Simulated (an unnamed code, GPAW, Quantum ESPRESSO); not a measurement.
# Monolayer T-VSe2: surface electronic structure, part 7 of 8

How far below the vacuum do the levels of monolayer T-VSe2 lie, and where along the normal do they sit? The plain 1×1 cell leaves out the charge-density wave that the real sheet forms.

unnamed code, Quantum ESPRESSO 7.5 and GPAW 26.7.0; DFT, LDA, plane-wave PAW, default files, scalar-relativistic (the session's first sound run).

So far, work function, upper face (eV): step 3 (relaxing the atoms, LDA) 5.30; step 4 (layer-resolved bands, DOS and potential, LDA) 5.36; step 5 (with PBEsol) 5.09; step 7 (Quantum ESPRESSO: planar potential) 5.37.

## 10. The same cell in GPAW

This step: DFT, LDA, PAW datasets of GPAW, plane waves, scalar-relativistic (GPAW 26.7.0).

GPAW, with its own PAW datasets and plane waves, is a further check on the main run's cell.

Input file run.py:

```python
import json
import numpy as np
from ase import Atoms
from ase.parallel import paropen
from gpaw import GPAW, PW, FermiDirac, Mixer, MixerDif, setup_paths

atoms = Atoms(['Se', 'V', 'Se'],
              cell=[[3.355, 0.0, 0.0], [-1.6775, 2.905515, 0.0], [0.0, 0.0, 18.067]],
              scaled_positions=[[0.333333, 0.666667, 0.583866], [-0.0, -0.0, 0.5], [0.666667, 0.333333, 0.416134]],
              pbc=(True, True, True),
              magmoms=[0.0, 2.0, 0.0])
params = dict(mode=PW(420),
              xc='LDA',
              kpts={'size': (12, 12, 1), 'gamma': True},
              occupations=FermiDirac(0.02),
              nbands=-8,
              maxiter=200,
              txt='gs.txt',
              mixer=MixerDif(0.05, 8, 80))
atoms.calc = calc = GPAW(**params)
atoms.get_potential_energy()
ef = calc.get_fermi_level()
nk, ns = len(calc.get_ibz_k_points()), calc.get_number_of_spins()
out = dict(free=atoms.get_potential_energy(force_consistent=True), ef=ef, nel=calc.get_number_of_electrons(), cell=atoms.cell[:], frac=atoms.get_scaled_positions(wrap=False),
           eig=[[calc.get_eigenvalues(k, s) for k in range(nk)] for s in range(ns)], forces=atoms.get_forces(apply_constraint=False), moments=atoms.get_magnetic_moments())
out['v'] = calc.get_electrostatic_potential().mean(axis=(0, 1))
out['site_potential'] = calc.get_atomic_electrostatic_potentials()
dos = calc.dos(shift_fermi_level=False)
e = ef + np.arange(-30, 12, 0.05)
out['e'], out['dos'] = e - ef, dos.raw_dos(e, width=0.12)
kpts = [[0.333333, 0.333333, 0.0], [0.316667, 0.316667, 0.0], [0.3, 0.3, 0.0], [0.283333, 0.283333, 0.0], ..., [0.35, 0.3, 0.0]]  # list cut here
bands = calc.fixed_density(kpts=kpts, symmetry='off', txt='bands.txt', convergence={'bands': -2})
out['band_e'] = [[bands.get_eigenvalues(k, s) for k in range(len(kpts))] for s in range(ns)]
bands.write('bands.gpw', mode='all')
with paropen('out.json', 'w') as f:
    json.dump(out, f, default=lambda a: a.tolist())
```

Launch:

```console
$ OMP_NUM_THREADS=1 mpirun -n 4 gpaw python run.py > run.log
```

Numbers of over 12 decimals in the logs are rounded to 6 here.

The log of the run:

```text
__  _  _
 | _ |_)|_||  |
 |__||  | ||/\| - 26.7.0

units:  Angstrom and eV
cores:  4
OpenMP: True

Versions:

Paths:

Git-hashes:

OMP_NUM_THREADS: 1

Environment variables:
  GPAW_CPUPY:          False
  GPAW_DEBUG:          False
  GPAW_MPI_BACKEND:    cgpaw
  GPAW_MPI_OPTIONS:    None
  GPAW_NO_C_EXTENSION: False
  GPAW_NO_GPU_MPI:     False
  GPAW_TRACE:          False
  GPAW_USE_GPUS:       False

Input parameters:
  mode=PW(ecut=420.0),
  kpts=MonkhorstPack(size=(12, 12, 1), gamma=True),
  maxiter=200,
  mixer=Pulay(name='pulay', nmaxold=8, beta=0.05, weight=80, sigma=0.015, g_ss=None),
  nbands=-8,
  occupations=Occupations(name='fermi-dirac', width=0.02, fixmagmom=False),
  xc=XC(name='LDA')

Diagonalizing LCAO Hamiltonian
Converting LCAO to pw mode

         Se

       V
            Se

Atoms  # Å, Bohr magnetons
|   | symbol |         x |        y |         z |    initial magnetic moments |
|---|--------|-----------|----------|-----------|-----------------------------|
| 0 |     Se | -0.000002 | 1.937011 | 10.548707 | ( 0.0000,  0.0000,  0.0000) |
| 1 |      V |  0.000000 | 0.000000 |  9.033500 | ( 0.0000,  0.0000,  2.0000) |
| 2 |     Se |  1.677502 | 0.968504 |  7.518293 | ( 0.0000,  0.0000,  0.0000) |

Unit cell  # Å
| periodic |         x |        y |         z |   lengths |     angles |
|----------|-----------|----------|-----------|-----------|------------|
|      yes |  3.355000 | 0.000000 |  0.000000 |  3.355000 |  90.000000 |
|      yes | -1.677500 | 2.905515 |  0.000000 |  3.355000 |  90.000000 |
|      yes |  0.000000 | 0.000000 | 18.067000 | 18.067000 | 120.000002 |

Number of symmetries: 2
Symmetry operations  # r_c * U_cc + t_c -> r_c
|   | kind |            matrix            |
|---|------|------------------------------|
| 0 |  E   |  1, 0, 0,  0, 1, 0,  0, 0, 1 |
| 1 |  i   | -1, 0, 0,  0,-1, 0,  0, 0,-1 |

BZ-sampling:
  Number of BZ points: 144
  Number of IBZ points: 74

  Monkhorst-Pack size: [12, 12, 1]
  Monkhorst-Pack shift: [0.041667, 0.041667, 0.0]

K-points  # in reciprocal-cell coordinates
|     |                                coordinates |     weight |
|-----|--------------------------------------------|------------|
|   0 | ( -0.00000000,  -0.00000000,   0.00000000) | 0.00694444 |
|   1 | ( -0.00000000,   0.08333333,   0.00000000) | 0.01388889 |
|   2 | ( -0.00000000,   0.16666667,   0.00000000) | 0.01388889 |
|   3 | ( -0.00000000,   0.25000000,   0.00000000) | 0.01388889 |
|   4 | ( -0.00000000,   0.33333333,   0.00000000) | 0.01388889 |
|   5 | ( -0.00000000,   0.41666667,   0.00000000) | 0.01388889 |
|   6 | ( -0.00000000,   0.50000000,   0.00000000) | 0.00694444 |
|   7 | (  0.08333333,  -0.41666667,   0.00000000) | 0.01388889 |
|   8 | (  0.08333333,  -0.33333333,   0.00000000) | 0.01388889 |
|   9 | (  0.08333333,  -0.25000000,   0.00000000) | 0.01388889 |
| ... |                                            |            |
|  73 | (  0.50000000,   0.50000000,   0.00000000) | 0.00694444 |

Plane wave coefficients: 3493
Cutoff: 420.0 eV

Spin-components: 2 (collinear spins)
Bands:           21
Projectors:      16
Spin-degeneracy: 1
Datatype:        complex128

  Storage: CPU
  Wave functions: 173_699_904 bytes (43_424_976 per core)
  Projectors: 95_121_376 bytes (23_780_344 per core)

Parallelization:
  kpt:    4
  domain: 1
  band:   1

Density:
  Valence electrons: 25.0
  Components: 2
  Grid points: [16 16 90]
  Charge: 0.0  # |e|

Potential:
  Grid points: [16 16 90]

species:
  Se:
    name:    Selenium
    Z:       34.0
    valence: 6
    core:    28
    charge:  0.0  # [|e|]
    file:    Se.LDA.gz
    compensation charges:
      type: gauss
      rc: 0.27  # [Å]
      lmax: 2
    cutoffs:
      filter: 1.77  # [Å]
      core: 2.67  # [Å]
    projectors
    | kind |    occ | energy [eV] | rcut [Å] |
    |------|--------|-------------|----------|
    |   4s |  2.000 |     -17.472 |    0.847 |
    |   4p |  4.000 |      -6.656 |    1.005 |
    |    s |        |       9.739 |    0.847 |
    |    p |        |      20.555 |    1.005 |
    |    d |        |       0.000 |    0.847 |

    Using partial waves for Se as LCAO basis

  V:
    name:    Vanadium
    Z:       23.0
    valence: 13
    core:    10
    charge:  0.0  # [|e|]
    file:    V.LDA.gz
    compensation charges:
      type: gauss
      rc: 0.37  # [Å]
      lmax: 2
    cutoffs:
      filter: 2.14  # [Å]
      core: 0.96  # [Å]
    projectors
    | kind |    occ | energy [eV] | rcut [Å] |
    |------|--------|-------------|----------|
    |   3s |  2.000 |     -69.819 |    1.254 |
    |   4s |  2.000 |      -4.846 |    1.254 |
    |   3p |  6.000 |     -43.961 |    1.281 |
    |   4p |  0.000 |      -1.526 |    1.281 |
    |   3d |  3.000 |      -5.381 |    1.169 |
    |    d |        |      21.830 |    1.169 |

    Using partial waves for V as LCAO basis

Reference energy: -157801.949116  # eV

eigensolver:
  PPCG
  Converge bands: occupied
  niter=2

density mixing:
  Pulay-Mixer
  Linear mixing parameters: 0.05
  Old densities: 8
  Fourier metric: weight=80, sigma=0.015

occupation numbers:
  Fermi-Dirac:
    width: 0.0200  # eV

poisson solver:
  ecut: 3360.0  # eV

xc functional:
  name: None

convergence criteria:
- Maximum [total energy] change in last 3 cyles: 0.0005 eV / valence electron
- Maximum integral of absolute [dens]ity change: 0.0001 electrons / valence electron
- Maximum integral of absolute [eigenst]ate change: 4e-08 eV^2 / valence electron
maximum number of iterations: 200

SCF iterations
|iter     |      energy | eigst |  dens |  magmom |
|---------|-------------|-------|-------|---------|
|iter:   1|  -19.952499 | +0.24 |       |  +2.0018|
|iter:   2|  -19.897739 | -1.21 | -1.01 |  +1.9516|
|iter:   3|  -19.769736 | -2.00 | -1.03 |  +1.8108|
|iter:   4|  -19.708591 | -2.19 | -1.11 |  +1.5548|
|iter:   5|  -19.763131 | -2.29 | -1.29 |  +1.2363|
|iter:   6|  -19.759933 | -2.42 | -1.48 |  +0.9747|
|iter:   7|  -19.761176c| -3.99 | -1.84 |  +0.9597|
|iter:   8|  -19.775611 | -3.46 | -1.85 |  +0.7889|
|iter:   9|  -19.777666 | -4.05 | -2.00 |  +0.7335|
|iter:  10|  -19.781695c| -3.59 | -2.17 |  +0.6399|
|iter:  11|  -19.782368c| -4.18 | -2.23 |  +0.6033|
|iter:  12|  -19.781497c| -4.29 | -2.42 |  +0.6349|
|iter:  13|  -19.782884c| -4.25 | -2.52 |  +0.5709|
|iter:  14|  -19.783400c| -5.00 | -2.64 |  +0.5478|
|iter:  15|  -19.783355c| -6.54 | -2.62 |  +0.5497|
|iter:  16|  -19.783271c| -6.01 | -2.63 |  +0.5499|
|iter:  17|  -19.779334c| -3.55 | -2.63 |  +0.7693|
|iter:  18|  -19.788351c| -2.64 | -2.43 |  +0.1822|
|iter:  19|  -19.788409c| -4.56 | -2.77 |  +0.2043|
|iter:  20|  -19.788440c| -5.64 | -2.85 |  +0.2163|
|iter:  21|  -19.788510c| -5.44 | -2.90 |  +0.2419|
|iter:  22|  -19.788544c| -5.93 | -3.02 |  +0.2529|
|iter:  23|  -19.788558c| -6.05 | -3.11 |  +0.2609|
|iter:  24|  -19.788558c| -5.81 | -3.11 |  +0.2780|
[...]
|iter:  33|  -19.788471c| -4.98 | -3.09 |  +0.2960|
|iter:  34|  -19.788529c| -5.94 | -2.96 |  +0.2925|
|iter:  35|  -19.788577c| -5.16 | -3.09 |  +0.2685|
|iter:  36|  -19.788576c| -6.66 | -3.33 |  +0.2658|
|iter:  37|  -19.788567c| -6.28 | -3.35 |  +0.2591|
|iter:  38|  -19.788449c| -4.54 | -3.38 |  +0.2096|
|iter:  39|  -19.788454c| -6.43 | -3.60 |  +0.2111|
|iter:  40|  -19.788517c| -5.20 | -3.65 |  +0.2386|
|iter:  41|  -19.788513c| -6.96 | -4.10c|  +0.2376|
|iter:  42|  -19.788522c| -6.82 | -4.14c|  +0.2409|
|iter:  43|  -19.788523c| -7.86c| -4.24c|  +0.2412|

Converged in 43 steps
Energy contributions relative to reference atoms: (reference = -157801.949116)

Energy contributions:
  Kinetic:          14.901896
  Coulomb:         -15.818214
  Zero:              0.004204
  External:          0.000000
  Xc:              -18.874834
  Entropy:          -0.003150
  Spinorbit:         0.000000
  ----------------------------
  Free energy:     -19.790098
  Extrapolated:    -19.788523

dipole moment: (-4.079875, -7.066551, 0.000136)  # |e|*Ang

Total magnetic moment: (0.000000, 0.000000, 0.241180)

Local magnetic moments
|        x |        y |         z |
|----------|----------|-----------|
| 0.000000 | 0.000000 | -0.012175 |  # Se   0
| 0.000000 | 0.000000 |  0.242760 |  # V    1
| 0.000000 | 0.000000 | -0.012175 |  # Se   2

Fermi level: -1.284
Eigenvalues  # (at kpt = [-0.000, -0.000, 0.000])
| band index |      eig [eV] | occ [0-1] |      eig [eV] | occ [0-1] |
|------------|---------------|-----------|---------------|-----------|
|          0 |       -65.448 |     1.000 |       -65.206 |     1.000 |
|        ... |               |           |               |           |
|          4 |       -15.710 |     1.000 |       -15.710 |     1.000 |
|          5 |       -14.644 |     1.000 |       -14.650 |     1.000 |
|          6 |        -6.453 |     1.000 |        -6.419 |     1.000 |
|          7 |        -3.785 |     1.000 |        -3.702 |     1.000 |
|          8 |        -3.785 |     1.000 |        -3.702 |     1.000 |
|          9 |        -3.091 |     1.000 |        -3.091 |     1.000 |
|         10 |        -1.512 |     1.000 |        -1.304 |     0.732 |
|         11 |        -1.512 |     1.000 |        -1.304 |     0.732 |
|         12 |        -1.197 |     0.013 |        -0.986 |     0.000 |
|         13 |        -0.457 |     0.000 |        -0.467 |     0.000 |
|         14 |        -0.457 |     0.000 |        -0.467 |     0.000 |
|         15 |         2.212 |     0.000 |         2.277 |     0.000 |
|         16 |         2.212 |     0.000 |         2.277 |     0.000 |
|         17 |         3.304 |     0.000 |         3.320 |     0.000 |
|         18 |         3.797 |     0.000 |         3.801 |     0.000 |
|         19 |         4.388 |     0.000 |         4.394 |     0.000 |
|         20 |         5.229 |     0.000 |         5.258 |     0.000 |

No gap
No difference between direct/indirect transitions

Forces  # eV/Ang
|        x |        y |        z |
|----------|----------|----------|
|  0.00001 | -0.00002 |  0.09559 |  # Se   0
|  0.00000 |  0.00000 |  0.00000 |  # V    1
| -0.00001 |  0.00002 | -0.09559 |  # Se   2

  Forces:   0.198  #

Max RSS: 322.633  # MiB
```

This step gave:

| Quantity | Value |
| --- | --- |
| free energy | -19.79 eV |
| Fermi energy | -1.284 eV |
| site moments | -0.012, 0.243, -0.012 μB |
| absolute magnetization | 0.2671 μB |
| work function, upper face | 5.370 eV |
| work function, lower face | 5.370 eV |
| DOS at the Fermi level | 2.493 states/eV/cell |

A(k,E), total, spin up over k along the path and E. Zero: Fermi level.

Ten even steps from '0' (0.01 eV⁻¹) to '9' (4.39 eV⁻¹), each cell a mean:
```
730000376410001310132000033137
133333310000000033200000001331
000010000000000000000000000000
222344455543234566664433343322
998654432235554322123444444689
111333322224443210000000013311
000000122248785334321101320000
000000023451004543223455100000
000002323630003646643333200000
000132134113432120133100230000
113313643222322354322344456311
774465123246564113123344445577
444741220320001311201344445544
013114223100000032243000000310
231026740000000003642000000032
965662013200000132143333333359
022100000133333200003100001330
000000000000000000000232233100
000000000000000000000001100000
000000000000000000000000000000
000000000000000000000000000000
000000000000000000000000000000
```
Columns: k along the path (Å⁻¹) from 0 to 2.95; rows upwards: E (eV) from -7.7 to 2.75.

Peaks of A(k,E) at the labelled points: for each region the eleven nearest the zero at most, each over 6 % of that point's highest, and the highest may be left out; weight and spread sum the levels within three half widths or 0.3 eV, so near peaks share levels. Peaks of the spectral function, the first 40 of 73 rows:

```tsv
point	weight on	E (eV)	A (1/eV)	weight near the peak	rms spread of levels (eV)
K	total	-4.56	22.82	6	0.016
K	total	-3.18	8.299	2	0.006
K	total	-2.6	15.01	4	0.021
K	total	0.54	5.325	4	0.114
K	total	0.8	12.89	6	0.156
K	total	0.98	9.771	5	0.099
K	total	2.54	10.87	4	0.057
K	total	2.6	10.88	4	0.057
K	top	-4.56	7.045	1.853	0.016
K	top	-3.18	3.275	0.8	0.006
K	top	-2.6	4.231	1.123	0.021
K	top	0.8	1.753	0.782	0.129
K	top	0.98	1.578	0.73	0.096
K	top	2.54	2.743	1.009	0.057
K	top	2.6	2.733	1.009	0.057
K	middle	-4.56	2.328	0.609	0.016
K	middle	-2.6	3.214	0.864	0.021
K	middle	0.54	2.832	1.955	0.118
K	middle	0.8	5.933	2.806	0.161
K	middle	0.98	4.221	2.249	0.099
K	middle	2.54	2.523	0.927	0.057
K	middle	2.6	2.539	0.927	0.057
Γ	total	-5.16	7.594	2	0.017
Γ	total	-2.46	12.76	4	0.041
Γ	total	-1.8	8.195	2	0
Γ	total	-0.22	9.458	4	0.104
Γ	total	-0.02	10.83	5	0.126
Γ	total	0.3	5.521	2	0.106
Γ	total	0.82	16.13	4	0.005
Γ	top	-5.16	1.911	0.504	0.017
Γ	top	-2.46	2.161	0.672	0.041
Γ	top	-1.8	2.48	0.616	0
Γ	top	-0.22	0.613	0.219	0.104
Γ	top	0.08	1.26	0.555	0.127
Γ	top	0.3	1.173	0.445	0.106
Γ	top	0.82	5.823	1.458	0.005
Γ	middle	-5.16	2.677	0.705	0.017
Γ	middle	-2.46	4.626	1.461	0.041
Γ	middle	-1.8	0.91	0.203	0
Γ	middle	-0.22	4.704	2.066	0.104
```

From the Fermi level. The planar mean, electrostatic potential by z:

```tsv
z (Å)	planar mean, electrostatic potential (eV)
0	5.37
1	5.37
2	5.37
3	5.37
4	5.37
5	5.34
6	4.81
7	-5.11
8	-8.40
9	-12.8
10	-7.09
11	-7.09
12	4.69
13	5.34
14	5.37
15	5.37
16	5.37
17	5.37
```

The DOS has structure finer than the step of the table below, so its rows give means over 1 eV, whole bins alone (the curve runs from -15.7 to 5.35 eV). Peaks (eV: height): -12.6: 5.32, -4.5: 4.79, -2.5: 5.17, -1.6: 3.24, 0.9: 8.11, 2.4: 3.21, 3.1: 4.96.

Table of DOS by E, zero at the Fermi level; means over each step:

```tsv
E (eV)	DOS (states/eV/cell)
-15	0.00875
-14	0.570
-13	2.67
-12	0.756
-11	0
-10	0
-9	0
-8	0
-7	0
-6	0.266
-5	2.04
-4	1.97
-3	3.27
-2	2.89
-1	1.57
0	1.83
1	4.14
2	1.20
3	2.75
4	0.0625
```

Levels are drawn here with a half width of 0.08 eV, so heights of A(k,E) don't compare between steps with other widths.

(Continued in part 8 of 8.)

[Logs are printed without paths, hosts, clocks, repeated set-up lines and the standing remarks that a program may print on its own settings, such as how far it seeks lower states.]

[Hosts, paths, dates, database ids (printed as entryN), source tags and the programs' standing remarks are cut or masked in the printed files.]

[Maps of the electrostatic potential energy from the unnamed code leave out the sawtooth potential of an applied field or a dipole correction, so their vacuum need not be flat; work functions include it.]
